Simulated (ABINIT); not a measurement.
An input for ABINIT 10.8.3 (Ag3SI (R3)):

```
acell 3*1.0 Angstrom
rprim 
  3.441686693909 1.987058739195 2.810125418200
  -3.441686693909 1.987058739195 2.810125418200
  0.000000000000 -3.974117478390 2.810125418200
ntypat 3
znucl 47 16 53
natom 5
typat 1 1 1 2 3
xred 
  0.530000000000 0.889500000000 0.017500000000
  0.017500000000 0.530000000000 0.889500000000
  0.889500000000 0.017500000000 0.530000000000
  0.031900000000 0.031900000000 0.031900000000
  0.500000000000 0.500000000000 0.500000000000
pp_dirpath "pseudos"
pseudos "Ag.upf, S.upf, I.upf"
ecut 39
ngkpt 2 2 2
nshiftk 1
shiftk 0 0 0
kptopt 1
chksymbreak 0
istwfk *1
occopt 1
irdwfk 1
optdriver 3
nband 175
ecuteps 4.8
inclvkb 2
awtr 1
symchi 1
gwcalctyp 10
mbpt_sciss 0.850 eV
nqptdm 1
qptdm 
  0 0 0
indata_prefix "in"
outdata_prefix "out"
tmpdata_prefix "tmp"
```

```sh
OMP_NUM_THREADS=1 mpirun -n 4 abinit run.abi > log
```

Q: Estimate wall time and host memory on 4 MPI ranks of Arm Neoverse V1, shared host.

It took 39 s; on shared hardware allow 19 s to 78 s. Peak host memory was 1.4 GiB.

[Paths, hosts, dates, memory and timing lines, banners, echoed tables and standing remarks are left out of the program output.]

[Logs are printed without paths, hosts, clocks, repeated set-up lines and the standing remarks that a program may print on its own settings, such as how far it seeks lower states.]

[Runs of the session that timed out or met a known fault of the program may be left out.]

[Hosts, paths, dates, database ids (printed as entryN), source tags and the programs' standing remarks are cut or masked in the printed files.]

[G0W0 gaps are taken among the corrected bands and points alone; a level outside them can change the order at an edge.]

[Where the unnamed code stands beside ABINIT at settings called matched, ABINIT's density can come from a denser mesh and the files from another edition; pairs whose starting gaps differed by over 0.03 eV were left out, so agreement reads better than it is.]
